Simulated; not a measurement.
## The substitutional impurity O_Cl in Cs2CeCl6 (P-3m1) at charge 0

Aim: the structure, spin and electronic states of O_Cl in Cs2CeCl6 (P-3m1) with charge 0. The model is a cell of 54 host atoms with 1 Cl taken out and 1 O put in.

Method: plane-wave PAW DFT, PBEsol+U (5 eV) and PBE0; relaxation and single points of a defect supercell.

In doubt: a part-filled 4f shell, where there is one, can sit in one of many states, so energies may not be the lowest and differences between runs may mislead; derivatives with an open 4f shell can jump between states, which bears on forces and vibrations.

## Step 1: The structure

The cell holds 54 atoms: 12 Cs, 6 Ce, 35 Cl and 1 O. Cell: a = 12.867 Å, b = 12.867 Å, c = 12.031 Å, α = 90.0°, β = 90.0°, γ = 120.0°. It derives from Cs2CeCl6 (space group P-3m1). Nearest the centre at fractional (0.667, 0.503, 0.620): O51 at 0.00 Å, Ce36 at 2.61 Å, Cl17 at 3.61 Å, Cl12 at 3.61 Å, Cl48 at 3.66 Å, Cl53 at 3.66 Å, Cs33 at 3.66 Å, Cs6 at 3.69 Å.

Structure file:

```xyz
54
Lattice="11.1430 6.4334 0.0000 -11.1430 6.4334 0.0000 0.0000 0.0000 12.0314" Properties=species:S:1:pos:R:3 pbc="T T T"
Cs   -7.4286    4.2889    1.5885
Cs    0.0000    4.2889    1.5885
Cs    7.4286    4.2889    1.5885
Cs   -3.7143    2.1445    4.4272
Cs    3.7143    2.1445    4.4272
Cs    0.0000    8.5778    4.4272
Ce    0.0000    0.0000    0.0000
Ce   -3.7143    6.4334    0.0000
Ce    3.7143    6.4334    0.0000
Cl    0.0000    2.1776    4.5753
Cl   -3.7143    8.6110    4.5753
Cl    3.7143    8.6110    4.5753
Cl   -9.2571    5.3446    4.5753
Cl   -1.8284    5.3446    4.5753
Cl    5.6002    5.3446    4.5753
Cl   -5.6002    5.3446    4.5753
Cl    1.8284    5.3446    4.5753
Cl    9.2571    5.3446    4.5753
Cl   -3.7143    4.2558    1.4404
Cl    3.7143    4.2558    1.4404
Cl    0.0000   10.6892    1.4404
Cl   -1.8859    1.0888    1.4404
Cl   -5.6002    7.5222    1.4404
Cl    1.8284    7.5222    1.4404
Cl    1.8859    1.0888    1.4404
Cl   -1.8284    7.5222    1.4404
Cl    5.6002    7.5222    1.4404
Cs   -7.4286    4.2889    7.6042
Cs    0.0000    4.2889    7.6042
Cs    7.4286    4.2889    7.6042
Cs   -3.7143    2.1445   10.4429
Cs    3.7143    2.1445   10.4429
Cs    0.0000    8.5778   10.4429
Ce    0.0000    0.0000    6.0157
Ce   -3.7143    6.4334    6.0157
Ce    3.7143    6.4334    6.0157
Cl    0.0000    2.1776   10.5910
Cl   -3.7143    8.6110   10.5910
Cl    3.7143    8.6110   10.5910
Cl   -9.2571    5.3446   10.5910
Cl   -1.8284    5.3446   10.5910
Cl    5.6002    5.3446   10.5910
Cl   -5.6002    5.3446   10.5910
Cl    1.8284    5.3446   10.5910
Cl    9.2571    5.3446   10.5910
Cl   -3.7143    4.2558    7.4561
Cl    3.7143    4.2558    7.4561
Cl    0.0000   10.6892    7.4561
Cl   -1.8859    1.0888    7.4561
Cl   -5.6002    7.5222    7.4561
O     1.8284    7.5222    7.4561
Cl    1.8859    1.0888    7.4561
Cl   -1.8284    7.5222    7.4561
Cl    5.6002    7.5222    7.4561
```

Known beforehand: the electronic dielectric constant, (3.27, 3.27, 3.08), and the static one, (9.02, 9.02, 7.33), from a response run on this crystal (DFPT, PBEsol+U) at that run's own cell.

The cell's shortest repeat is 12.0 Å.

The total moment is held at 1 μB.

## Step 2: Relaxing the atoms, PBEsol+U (5 eV)

Each atom starts 0.05 Å or so off its site in a random direction: a symmetric start keeps its symmetry, and would miss off-centre moves and Jahn–Teller distortions. Forces are taken at the zone centre alone. The electron count is odd, so at least one spin is unpaired; this run locks the moment at 1 μB.

Contents of q0_M1.relax/input.yaml:

```yaml
crystal:
  lattice:
    - [11.14295286, 6.43338689, 0.0]
    - [-11.1429529, 6.4333868, 0.0]
    - [0.0, 0.0, 6.01569771]
  atoms:
    - { symbol: Cs, position: [0.0, 0.666667, 0.264066] }
    - { symbol: Cs, position: [0.333333, 0.333333, 0.264066] }
    - { symbol: Cs, position: [0.666667, 0.0, 0.264066] }
    - { symbol: Cs, position: [0.0, 0.333333, 0.735934] }
    - { symbol: Cs, position: [0.333333, 0.0, 0.735934] }
    - { symbol: Cs, position: [0.666667, 0.666667, 0.735934] }
    - { symbol: Ce, position: [0.0, 0.0, 0.0] }
    - { symbol: Ce, position: [0.333333, 0.666667, 0.0] }
    - { symbol: Ce, position: [0.666667, 0.333333, 0.0] }
    - { symbol: Cl, position: [0.169244, 0.169244, 0.760562] }
    - { symbol: Cl, position: [0.502577, 0.83591, 0.760562] }
    - { symbol: Cl, position: [0.83591, 0.502577, 0.760562] }
    - { symbol: Cl, position: [0.0, 0.830756, 0.760562] }
    - { symbol: Cl, position: [0.333333, 0.497423, 0.760562] }
    - { symbol: Cl, position: [0.666667, 0.16409, 0.760562] }
    - { symbol: Cl, position: [0.16409, 0.666667, 0.760562] }
    - { symbol: Cl, position: [0.497423, 0.333333, 0.760562] }
    - { symbol: Cl, position: [0.830756, 0.0, 0.760562] }
    - { symbol: Cl, position: [0.16409, 0.497423, 0.239438] }
    - { symbol: Cl, position: [0.497423, 0.16409, 0.239438] }
    - { symbol: Cl, position: [0.830756, 0.830756, 0.239438] }
    - { symbol: Cl, position: [0.0, 0.169244, 0.239438] }
    - { symbol: Cl, position: [0.333333, 0.83591, 0.239438] }
    - { symbol: Cl, position: [0.666667, 0.502577, 0.239438] }
    - { symbol: Cl, position: [0.169244, 0.0, 0.239438] }
    - { symbol: Cl, position: [0.502577, 0.666667, 0.239438] }
    - { symbol: Cl, position: [0.83591, 0.333333, 0.239438] }
  supercell: [1, 1, 2]
  defects: [{ substitution: { at: 50, symbol: O } }]
basis:
  ecutwfc: 420
  xc_grid: 2
hamiltonian:
  xc: pbesol
  hubbard:
    sites: [{ species: Ce, l: f, u_eff: 5.0 }]
    projectors: ortho-atomic
  pseudopotentials: { kind: paw, paw: { folder: soft_1 }, xc_functional: pbe }
kpoints:
  mp_grid: { grid: [1, 1, 1] }
magnetization:
  spin_polarized: true
  initial_magnetization: 1
  spin_locking: { lock_magnetization: hard }
scf:
  occupations: { method: fixed }
  max_iter: 80
output:
  forces: true
  charged_corrections:
    epsilon: [3.27, 3.27, 3.08]
    static_epsilon: [9.02, 9.02, 7.33]
    defect_position: [0.666667, 0.502577, 0.619718]
relax:
  f_tol: 0.02
  max_steps: 60
  random_displacement: { amplitude: 0.05, seed: 2069 }
checkpoint:
  write: "../q0_M1.relax.run"
  compress: false
  write_wavefunctions: true
  write_every: 100000
```

Started as:

```sh
$ dft run input.yaml --threads 8 --pin off --max-ram 17899MiB --backend cpu --events-out ev --progress --plain --runs-dir out
```

Numbers of over 12 decimals in the logs are rounded to 6 here.

The program printed:

```text
[... repeated set-up lines and file paths are left out, and long positions are rounded to six places ...]
Engine: dft, aarch64-unknown-linux-gnu
Pseudopotentials: kind: paw
Pseudopotential: Cs, paw, valence charge 9, recommended cutoff 420 eV (normal), soft_1/Cs.paw
Pseudopotential: Ce, paw, valence charge 12, recommended cutoff 420 eV (normal), soft_1/Ce.paw
Pseudopotential: Cl, paw, valence charge 7, recommended cutoff 420 eV (normal), soft_1/Cl.paw
Pseudopotential: O, paw, valence charge 6, recommended cutoff 420 eV (normal), soft_1/O.paw
Functional definition: PBEsol
  exchange = pbesol_x
  correlation = pbesol_c
Crystal: 54 atoms, lattice volume = 1724.988 Å³
Basis set: ecut = 420 eV, 33845 PW (Γ), exchange–correlation on 180×180×162 points (8 copies of the dense FFT grid, shifted against one another)
Bands: 270, of which v1, the nominal top of the filled ones, is band 216 counted from 1 (215 counted from 0)
Symmetry: 1 space group operations
k-points: 1
Non-local potential: Cs, projectors of the file, l = 0: 3, l = 1: 2, l = 2: 2, l = 3: 2
Non-local potential: Ce, projectors of the file, l = 0: 3, l = 1: 2, l = 2: 2, l = 3: 3
Non-local potential: Cl, projectors of the file, l = 0: 2, l = 1: 2, l = 2: 1
Non-local potential: O, projectors of the file, l = 0: 2, l = 1: 2, l = 2: 1
PAW form: soft (Blöchl's): semilocal exchange-correlation on the pseudo side does not see the compensation charge
PAW frozen core: Cs, regenerated for the run's functional, and the local potential with it (the file was generated under x = pbe(κ = 0.804, μ = 0.219515), c = pbe(β = 0.066725))
PAW frozen core: Ce, regenerated for the run's functional, and the local potential with it (the file was generated under x = pbe(κ = 0.804, μ = 0.219515), c = pbe(β = 0.066725))
PAW frozen core: Cl, regenerated for the run's functional, and the local potential with it (the file was generated under x = pbe(κ = 0.804, μ = 0.219515), c = pbe(β = 0.066725))
PAW frozen core: O, regenerated for the run's functional, and the local potential with it (the file was generated under x = pbe(κ = 0.804, μ = 0.219515), c = pbe(β = 0.066725))
PAW one-centre angular grid: Cs, 194 points (default); XC on 64 Gauss nodes
PAW one-centre angular grid: Ce, 590 points (default); XC on 64 Gauss nodes
PAW one-centre angular grid: Cl, 110 points (default); XC on 64 Gauss nodes
PAW one-centre angular grid: O, 110 points (default); XC on 64 Gauss nodes
Initial density: superposition of atomic densities (chi_scale 0.1, normalization cell, long waves kept (reshape's long-wave potential 0.06 eV rms))
Starting moments: Σ|m| = 1 μB on 54 of 54 sites
Initial wavefunctions: pseudopotential atomic-orbital guess
Functional: x = pbesol(κ = 0.804, μ = 0.123457), c = pbesol(β = 0.046)
SCF iter   1: F=—  HF=-143751.969721 eV  |F-HF|=—  |Δ(HF+E_count)|=         —  Δρ=6.40e-2 (↑6.40e-2 ↓5.96e-2)  dr2=6.12e2  dr2_m=6.51e-1  M=1.000 μB ∫|m|=1.080 μB  β_m=0.30  ethr=3.10e-3  ⟨swp⟩=4.0  Hψ=1740  notcnv=0  defer=102
preconditioner: auto → Resta (q_TF=auto, 2.165 Å⁻¹)  ε∞=8.1  [insulator: Δε(μ)=0.003 eV  Ē_g=6.371 eV  n_scr=314 (ndim 8)  ℏωp=16.9 eV  f_vac=0.000  ε∞_Penn≈8.1]
spin=Collinear: Resta preconditioning applied to the charge; magnetization (m = ρ↑ − ρ↓) channel mixes plain (no charge-response kernel on spin).
SCF iter   2: F=—  HF=-143760.841017 eV  |F-HF|=—  |Δ(HF+E_count)|=    8.87e0  Δρ=3.75e-2 (↑3.75e-2 ↓3.63e-2)  dr2=1.12e2  dr2_m=8.14e-2  M=1.000 μB ∫|m|=1.027 μB  β_m=0.26  ethr=3.10e-3  ⟨swp⟩=4.0  Hψ=1264  notcnv=0  defer=94
SCF iter   3: F=—  HF=-143740.696520 eV  |F-HF|=—  |Δ(HF+E_count)|=    2.01e1  Δρ=2.62e-2 (↑2.62e-2 ↓2.53e-2)  dr2=6.24e1  dr2_m=4.92e-2  M=1.000 μB ∫|m|=1.028 μB  β_m=0.41  ethr=3.10e-3  ⟨swp⟩=3.0  Hψ=1248  notcnv=0  defer=94
SCF iter   4: F=—  HF=-143724.624986 eV  |F-HF|=—  |Δ(HF+E_count)|=    1.61e1  Δρ=2.41e-2 (↑2.41e-2 ↓1.52e-2)  dr2=3.87e1  dr2_m=1.20e0  M=1.000 μB ∫|m|=1.186 μB  β_m=0.76  ethr=3.10e-3  ⟨swp⟩=3.5  Hψ=1084  notcnv=0  defer=80
SCF iter   5: F=—  HF=-143783.188964 eV  |F-HF|=—  |Δ(HF+E_count)|=    5.86e1  Δρ=1.82e-1 (↑1.82e-1 ↓1.82e-1)  dr2=4.08e3  dr2_m=4.41e-1  M=1.000 μB ∫|m|=1.619 μB  β_m=0.43  ethr=3.10e-3  ⟨swp⟩=3.5  Hψ=1288  notcnv=0  defer=82  recentre
SCF iter   6: F=—  HF=-143735.287432 eV  |F-HF|=—  |Δ(HF+E_count)|=    4.79e1  Δρ=7.78e-2 (↑7.78e-2 ↓6.61e-2)  dr2=6.67e2  dr2_m=1.08e0  M=1.000 μB ∫|m|=1.398 μB  β_m=0.27  ethr=3.10e-3  ⟨swp⟩=3.5  Hψ=1021  notcnv=0  defer=102
SCF iter   7: F=—  HF=-143723.801961 eV  |F-HF|=—  |Δ(HF+E_count)|=    1.15e1  Δρ=2.15e-2 (↑2.15e-2 ↓1.73e-2)  dr2=3.21e1  dr2_m=6.92e-1  M=1.000 μB ∫|m|=1.196 μB  β_m=0.23  ethr=3.10e-3  ⟨swp⟩=5.0  Hψ=1490  notcnv=0  defer=99
SCF iter   8: F=—  HF=-143725.088671 eV  |F-HF|=—  |Δ(HF+E_count)|=    1.29e0  Δρ=1.63e-2 (↑1.63e-2 ↓1.39e-2)  dr2=2.59e1  dr2_m=2.07e-1  M=1.000 μB ∫|m|=1.073 μB  β_m=0.22  ethr=3.10e-3  ⟨swp⟩=2.5  Hψ=946  notcnv=0  defer=101
SCF iter   9: F=—  HF=-143722.611394 eV  |F-HF|=—  |Δ(HF+E_count)|=    2.48e0  Δρ=1.30e-2 (↑1.13e-2 ↓1.30e-2)  dr2=6.89e0  dr2_m=1.12e0  M=1.000 μB ∫|m|=1.164 μB  β_m=0.61  ethr=3.10e-3  ⟨swp⟩=2.0  Hψ=589  notcnv=0  defer=101
SCF iter  10: F=—  HF=-143722.138717 eV  |F-HF|=—  |Δ(HF+E_count)|=   4.73e-1  Δρ=1.05e-2 (↑7.59e-3 ↓1.05e-2)  dr2=2.70e0  dr2_m=6.54e-1  M=1.000 μB ∫|m|=1.178 μB  β_m=0.63  ethr=1.60e-3  ⟨swp⟩=5.5  Hψ=609  notcnv=0  defer=104
SCF iter  11: F=—  HF=-143722.628281 eV  |F-HF|=—  |Δ(HF+E_count)|=   4.90e-1  Δρ=8.15e-3 (↑5.99e-3 ↓8.15e-3)  dr2=2.88e0  dr2_m=1.84e-1  M=1.000 μB ∫|m|=1.201 μB  β_m=0.19  ethr=6.27e-4  ⟨swp⟩=5.0  Hψ=1607  notcnv=0  defer=97
SCF iter  12: F=—  HF=-143723.153787 eV  |F-HF|=—  |Δ(HF+E_count)|=   5.26e-1  Δρ=3.02e-2 (↑7.71e-3 ↓3.02e-2)  dr2=4.13e1  dr2_m=2.85e0  M=1.000 μB ∫|m|=3.753 μB  β_m=0.54  ethr=6.27e-4  ⟨swp⟩=4.0  Hψ=832  notcnv=0  defer=85  recentre
SCF iter  13: F=—  HF=-143722.636771 eV  |F-HF|=—  |Δ(HF+E_count)|=   5.17e-1  Δρ=8.49e-3 (↑4.31e-3 ↓8.49e-3)  dr2=3.02e0  dr2_m=2.14e-1  M=1.000 μB ∫|m|=1.356 μB  β_m=0.43  ethr=6.27e-4  ⟨swp⟩=5.5  Hψ=1534  notcnv=0  defer=103
SCF iter  14: F=—  HF=-143722.458901 eV  |F-HF|=—  |Δ(HF+E_count)|=   1.78e-1  Δρ=5.71e-3 (↑2.82e-3 ↓5.71e-3)  dr2=1.76e0  dr2_m=5.44e-2  M=1.000 μB ∫|m|=1.600 μB  β_m=0.42  ethr=6.27e-4  ⟨swp⟩=5.0  Hψ=1311  notcnv=0  defer=85
SCF iter  15: F=—  HF=-143722.403736 eV  |F-HF|=—  |Δ(HF+E_count)|=   5.52e-2  Δρ=4.91e-3 (↑2.44e-3 ↓4.91e-3)  dr2=1.14e0  dr2_m=4.08e-2  M=1.000 μB ∫|m|=1.548 μB  β_m=0.41  ethr=4.08e-4  ⟨swp⟩=6.0  Hψ=1521  notcnv=0  defer=102
[...]
relax step   9: F+E_penalty+E_count = -143723.59137472 eV  Δ(F+E_penalty+E_count) = -6.351e-4 eV  max|allowed force component| = 8.386e-3 eV/Å  Δτ_max = 0.0308 Å  (11 SCF iters, accepted)
SCF iter   1: F=—  HF=-143723.591657 eV  |F-HF|=—  |Δ(HF+E_count)|=         —  Δρ=6.19e-4 (↑2.19e-4 ↓6.19e-4)  dr2=3.67e-3  dr2_m=1.82e-3  M=1.000 μB ∫|m|=1.079 μB  β_m=0.30  ethr=1.13e-5  ⟨swp⟩=5.5  Hψ=1165  notcnv=0  defer=105
SCF iter   2: F=—  HF=-143723.591748 eV  |F-HF|=—  |Δ(HF+E_count)|=   9.10e-5  Δρ=4.32e-4 (↑1.65e-4 ↓4.32e-4)  dr2=1.69e-3  dr2_m=9.69e-4  M=1.000 μB ∫|m|=1.079 μB  β_m=0.63  ethr=8.51e-7  ⟨swp⟩=2.0  Hψ=782  notcnv=0  defer=70
SCF iter   3: F=—  HF=-143723.592266 eV  |F-HF|=—  |Δ(HF+E_count)|=   5.18e-4  Δρ=2.66e-4 (↑8.38e-5 ↓2.66e-4)  dr2=2.89e-3  dr2_m=2.11e-4  M=1.000 μB ∫|m|=1.079 μB  β_m=0.45  ethr=3.92e-7  ⟨swp⟩=3.0  Hψ=899  notcnv=0  defer=98
SCF iter   4: F=—  HF=-143723.592056 eV  |F-HF|=—  |Δ(HF+E_count)|=   2.10e-4  Δρ=4.35e-5 (↑3.55e-5 ↓4.35e-5)  dr2=6.80e-5  dr2_m=7.94e-6  M=1.000 μB ∫|m|=1.079 μB  β_m=0.60  ethr=3.92e-7  ⟨swp⟩=2.5  Hψ=896  notcnv=0  defer=96
SCF iter   5: F=—  HF=-143723.591714 eV  |F-HF|=—  |Δ(HF+E_count)|=   3.42e-4  Δρ=2.62e-5 (↑2.39e-5 ↓2.62e-5)  dr2=5.22e-5  dr2_m=1.02e-6  M=1.000 μB ∫|m|=1.079 μB  β_m=0.54  ethr=1.58e-8  ⟨swp⟩=2.0  Hψ=942  notcnv=0  defer=67
SCF iter   6: F=—  HF=-143723.591712 eV  |F-HF|=—  |Δ(HF+E_count)|=   1.77e-6  Δρ=1.23e-5 (↑1.10e-5 ↓1.23e-5)  dr2=1.18e-5  dr2_m=2.96e-7  M=1.000 μB ∫|m|=1.079 μB  β_m=0.47  ethr=1.21e-8  ⟨swp⟩=2.0  Hψ=892  notcnv=0  defer=67
SCF iter   7: F=—  HF=-143723.591712 eV  |F-HF|=—  |Δ(HF+E_count)|=   2.81e-7  Δρ=5.28e-6 (↑4.49e-6 ↓5.28e-6)  dr2=1.71e-6  dr2_m=1.30e-7  M=1.000 μB ∫|m|=1.079 μB  β_m=0.72  ethr=2.73e-9  ⟨swp⟩=2.0  Hψ=799  notcnv=0  defer=67
SCF iter   8: F=—  HF=-143723.591713 eV  |F-HF|=—  |Δ(HF+E_count)|=   8.14e-7  Δρ=5.48e-6 (↑5.48e-6 ↓5.48e-6)  dr2=3.09e-6  dr2_m=5.33e-8  M=1.000 μB ∫|m|=1.079 μB  β_m=0.60  ethr=3.97e-10  ⟨swp⟩=2.0  Hψ=894  notcnv=0  defer=67
iter 9 did not close the SCF: its close was put off for a magnetic moment that had not settled (scf_convergence_deferred on its scf_iter line)
SCF iter   9: F=-143723.591712 eV  HF=-143723.591712 eV  |F-HF|=1.11e-8  |Δ(HF+E_count)|=   5.47e-8  Δρ=1.50e-6 (↑1.03e-6 ↓1.50e-6)  dr2=9.35e-8  dr2_m=9.90e-9  M=1.000 μB ∫|m|=1.079 μB  β_m=0.62  ethr=2.32e-11  ⟨swp⟩=3.0  Hψ=2086  notcnv=0
iter 10 did not close the SCF: its close was put off for a magnetic moment that had not settled (scf_convergence_deferred on its scf_iter line)
SCF iter  10: F=-143723.591713 eV  HF=-143723.591713 eV  |F-HF|=1.51e-9  |Δ(HF+E_count)|=   2.42e-8  Δρ=8.90e-7 (↑4.43e-7 ↓8.90e-7)  dr2=2.77e-8  dr2_m=3.19e-9  M=1.000 μB ∫|m|=1.079 μB  β_m=0.67  ethr=2.17e-11  ⟨swp⟩=2.0  Hψ=1861  notcnv=0
SCF iter  11: F=-143723.591713 eV  HF=-143723.591713 eV  |F-HF|=6.23e-9  |Δ(HF+E_count)|=   1.22e-8  Δρ=4.50e-7 (↑2.67e-7 ↓4.50e-7)  dr2=1.23e-8  dr2_m=5.69e-10  M=1.000 μB ∫|m|=1.079 μB  ethr=6.42e-12  ⟨swp⟩=1.0  Hψ=1440  notcnv=0
SCF 10 converged in 11 iterations: F = -143723.591713 eV  dr2 = 1.23e-8
relax step  10: F+E_penalty+E_count = -143723.59171252 eV  Δ(F+E_penalty+E_count) = -3.378e-4 eV  max|allowed force component| = 1.110e-2 eV/Å  Δτ_max = 0.0322 Å  (11 SCF iters, accepted)
NSCF: frozen V_eff on 1 k-points
the band table was solved once a step of the walk had ended and its energy, with any forces and stress, was formed, with the checks that follow a solve (1679 applications of the Hamiltonian). They found nothing against the state; [...]
SCF converged after 11 iterations
Stability checked in part: among states of this total moment the steps that led to this state did not find it unstable. No probe was made; neither looks for a lower state of another moment (fixed_total_moment; see scf.lower_state_search)
Magnetization: 1.0000 μB (216.0000 up, 215.0000 down)
Absolute magnetization: 1.0822 μB (∫|ρ↑−ρ↓|, with the PAW one-centre terms)
Spin contamination: 0.0032 ħ² per cell (⟨S²⟩ above its minimum at these occupations)
Per-site moments (μB) at R_I (Å): [(0.000232922, 1.473482), (0.000229654, 1.475120), (0.000430042, 1.511219), [... 51 left out ...]
Free energy (F): -143723.591713 eV
Harris-Foulkes:  -143723.591713 eV  (|F-HF|=6.23e-9)
Internal energy: -143723.591713 eV  (E = F + TS)
E sigma→0 (E₀):  -143723.591713 eV
Fermi energy:    2.358822 (↑ 2.343704, ↓ 2.358822) eV
--- Per-component energies (eV) ---
  E_band       = -1983.750753
  E_kinetic    = 8681.821120
  E_local      = -16699.875227  (includes V_loc(G=0)·N_el)
  E_nonlocal   = 2003.634855
  E_hartree    = 5801.257032
  E_xc         = -6823.817645
  E_vxc        = -6853.618585  (∫ρ·V_xc dr)
  E_hubbard    = 11.035936  (on-site DFT+U / exact-exchange correction)
  E_vhub       = 9.870270  (the Hubbard potential's part of the band-sum identity)
  E_paw        = -115220.182242  (= ΣΔE_a)
  E_vpaw       = -728.099348  (= ΣTr[D̂ρ^β])
  E_aug_tail   = 0.004591  (compensation charges beyond the density's cutoff)
  E_ewald      = -21483.335613
  E_core_change = 5.865481  (= ΣΔE_core)
  E_smearing   = -0.000000  (= −TS)
  E_closure    = 0.000000  (closes the sum)
  Σ components = -143723.591713   (vs F -143723.591713, Δ=0.00e0)
--- Forces (eV/Å), atoms counted from 1 ---
  atom   1  Cs    -0.00027129    -0.00034597    -0.00007177
  atom   2  Cs     0.00022007    -0.00005655    -0.00032656
  [... 3 atoms left out ...]
  atom   6  Cs     0.00119655    -0.00076433    -0.00006422
  [... 5 atoms left out ...]
  atom  12  Cl     0.00267508     0.00184060    -0.00116705
  [... 4 atoms left out ...]
  atom  17  Cl     0.00050165    -0.00314095    -0.00214662
  [... 10 atoms left out ...]
  atom  28  Cs     0.00007539    -0.00053696    -0.00029737
  atom  29  Cs     0.00102827     0.00015020    -0.00005731
  [... 3 atoms left out ...]
  atom  33  Cs     0.00109001    -0.00057586    -0.00108905
  [... 2 atoms left out ...]
  atom  36  Ce    -0.00767298     0.00327207     0.00276023
  [... 11 atoms left out ...]
  atom  48  Cl    -0.00007650    -0.00093467     0.00157046
  [... 2 atoms left out ...]
  atom  51  O     -0.00143319     0.00023218    -0.00035784
  [... 1 atom left out ...]
  atom  53  Cl     0.00081532    -0.00044407     0.00090222
  [... 1 atom left out ...]
  max |Σ_I F_I| component: 2.71e-5 eV/Å
--- Band table (eV) ---
  k-point 0 ↑: bands = ["-31.6265", "-31.6264", "-31.6259", "-31.6084", [... 262 left out ...] "7.3226", "7.3451", "7.3592", "7.4263"]
  k-point 0 ↓: bands = ["-31.6270", "-31.6268", "-31.6260", "-31.6086", [... 262 left out ...] "7.3234", "7.3474", "7.3604", "7.4277"]
Occupation matrices written to <dir>
--- The result so far, ahead of a search for a lower minimum behind the relaxation; the run's own can be another ---
--- Relaxed structure (10 steps of the walk, 10 accepted, 0 SCFs on fresh bases) ---
  F+E_penalty+E_count = -143723.59171252 eV   max|allowed force component| = 1.110e-2 eV/Å
  atoms:
    - { symbol: Cs, position: [0.000533, 0.667646, 0.133173] }
    - { symbol: Cs, position: [0.333308, 0.334066, 0.133331] }
    [... 3 atoms left out ...]
    - { symbol: Cs, position: [0.666953, 0.658659, 0.366668] }
    [... 5 atoms left out ...]
    - { symbol: Cl, position: [0.840677, 0.504826, 0.374772] }
    [... 4 atoms left out ...]
    - { symbol: Cl, position: [0.493236, 0.331730, 0.375525] }
    [... 10 atoms left out ...]
    - { symbol: Cs, position: [-0.001603, 0.661267, 0.627138] }
    - { symbol: Cs, position: [0.334843, 0.329747, 0.627251] }
    [... 3 atoms left out ...]
    - { symbol: Cs, position: [0.666848, 0.670533, 0.871560] }
    [... 2 atoms left out ...]
    - { symbol: Ce, position: [0.667120, 0.340533, 0.505635] }
    [... 11 atoms left out ...]
    - { symbol: Cl, position: [0.827579, 0.821328, 0.617007] }
    [... 2 atoms left out ...]
    - { symbol: O, position: [0.668028, 0.462662, 0.589495] }
    [... 1 atom left out ...]
    - { symbol: Cl, position: [0.506232, 0.660775, 0.616867] }
    [... 55 atoms left out ...]
```

Run time: 4.3 min. Hardware: 8 threads of Arm Neoverse V2, shared host; peak memory 2.9 GiB.

(Part 1 of 3 ends here.)

[Logs are printed without paths, hosts, clocks, repeated set-up lines and the standing remarks that a program may print on its own settings, such as how far it seeks lower states.]

[Hosts, paths, dates, database ids (printed as entryN), source tags and the programs' standing remarks are cut or masked in the printed files.]

[A defect's name tells the site on which it was built; relaxed atoms can leave that site.]

[For some hosts the program warned that the k-mesh of the response run may be too coarse for force constants and the static dielectric constant; such warnings are not shown here.]
